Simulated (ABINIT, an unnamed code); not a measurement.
## BaSi2: vibrational entropy S against temperature, fitted and tested on a withheld row

System: BaSi2, 1 Ba and 2 Si in the cell, space group P-3m1. Cell as run: a = 4.045, b = 4.045, c = 5.192 Å, angles 90.0, 90.0, 120.0°, 3 atoms.

Method: DFT PBEsol, scalar-relativistic, plane waves, PseudoDojo norm-conserving pseudopotentials (ABINIT 10.8.3). Settings shared by all rows: cutoff 21.5 Ha, 12×12×8 k-mesh, nonlocal form Legendre, Gaussian occupations, smearing width 0.01 Ha, 3×3×2 q-mesh, DOS mesh 13×13×9. ABINIT PseudoDojo and the unnamed code, library NC differ by 1.6 cm⁻¹ in the root mean square and by 4.5 cm⁻¹ at most, 1.1 % of the highest mode compared (acoustic modes at Γ left out; ABINIT's values are those before the sum rule); the two use different potentials, and the cell was not relaxed for the second set. These are harmonic frequencies at zero temperature: anharmonic shifts and linewidths and thermal expansion are left out. Spin-orbit coupling is left out, which can matter for the heavy elements here. Electron-phonon sums were run after this but are left out, since no second program bore their λ out within 30 %; a λ that a log prints is not taken as a result. The cutoff lies under the value recommended for these files.

Harmonic thermodynamic functions per atom, summed over the density of states scaled to three modes an atom; melting is ignored.

Results; the value marked ? is withheld:

```csv
temperature (K),vibrational entropy S (J/mol-atom/K)
0,0.00
50,3.46
100,10.83
200,23.10
300,31.94
400,?
500,43.95
600,48.37
700,52.14
800,55.41
900,58.32
1000,60.92
```

**Question.** What vibrational entropy S should the row at temperature = 400 K hold? Fit a suitable law to the other rows.

**Law.** At high temperature the harmonic entropy is S = 3R [ln(T/θ₀) + 1] + b/T², with kθ₀ the geometric mean of ħω, so S − 3R ln T is a straight line in 1/T² (3R = 24.943 J/(mol K), T in K). Only rows from 300 K up are used. In symbols, S − 3R ln T = c0 + c1 (10⁴/T²), with vibrational entropy S in J/mol-atom/K.

**Fit.** Least squares on 7 rows: the means are 0.0338953 for 10⁴/T² and -111.131 for S − 3R ln T; the sums about the means are Sxx = 0.00758787 and Sxy = 0.0787448. So c1 = Sxy/Sxx = 10.3777 and c0 = -111.131 − c1 × 0.0338953 = -111.483.

```csv
temperature (K),10⁴/T²,S − 3R ln T,computed,fit,computed − fit
300,0.11111,-110.3317,31.94,31.942,-0.002
500,0.04,-111.0635,43.95,43.946,0.004
600,0.027778,-111.1912,48.37,48.366,0.004
700,0.020408,-111.2662,52.14,52.135,0.005
800,0.015625,-111.3269,55.41,55.416,-0.006
900,0.012346,-111.3549,58.32,58.320,0.000
1000,0.01,-111.3829,60.92,60.924,-0.004
```

The intercept is 3R (1 − ln θ₀), so θ₀ = exp(1 − c0/3R) = 237 K, or 165 cm⁻¹.

**Prediction.** At temperature = 400 K, 10⁴/T² = 0.0625, the fit gives S − 3R ln T = -110.8344, so the law predicts 38.613 J/mol-atom/K. The computed value is 38.62 J/mol-atom/K, within one unit of its last digit of the prediction. The row lies between fitted rows, so this is an interpolation.

Measured cost of this study's runs, whether or not they are used above (ABINIT, PBEsol, BaSi2, 3 atoms, k-mesh 12×12×8, cutoff 21.5 Ha), on shared hosts:

| run | q-mesh | hardware | wall time |
| --- | --- | --- | --- |
| single point | – | 16 MPI ranks of Arm Neoverse V1 | 13 s |
| phonons by linear response | 3×3×2 | 16 MPI ranks of Arm Neoverse V1 | 26 min |
| phonon density of states | 3×3×2 | 1 thread of Arm Neoverse V1 | 0.68 s |

Each time is that of one step. Some steps read the files of earlier runs, which need not all be listed here.

[Host names and launcher messages were left out of these logs when they were recorded.]

[Logs are printed without paths, hosts, clocks, repeated set-up lines and the standing remarks that a program may print on its own settings, such as how far it seeks lower states.]

[Hosts, paths, dates, database ids (printed as entryN), source tags and the programs' standing remarks are cut or masked in the printed files.]
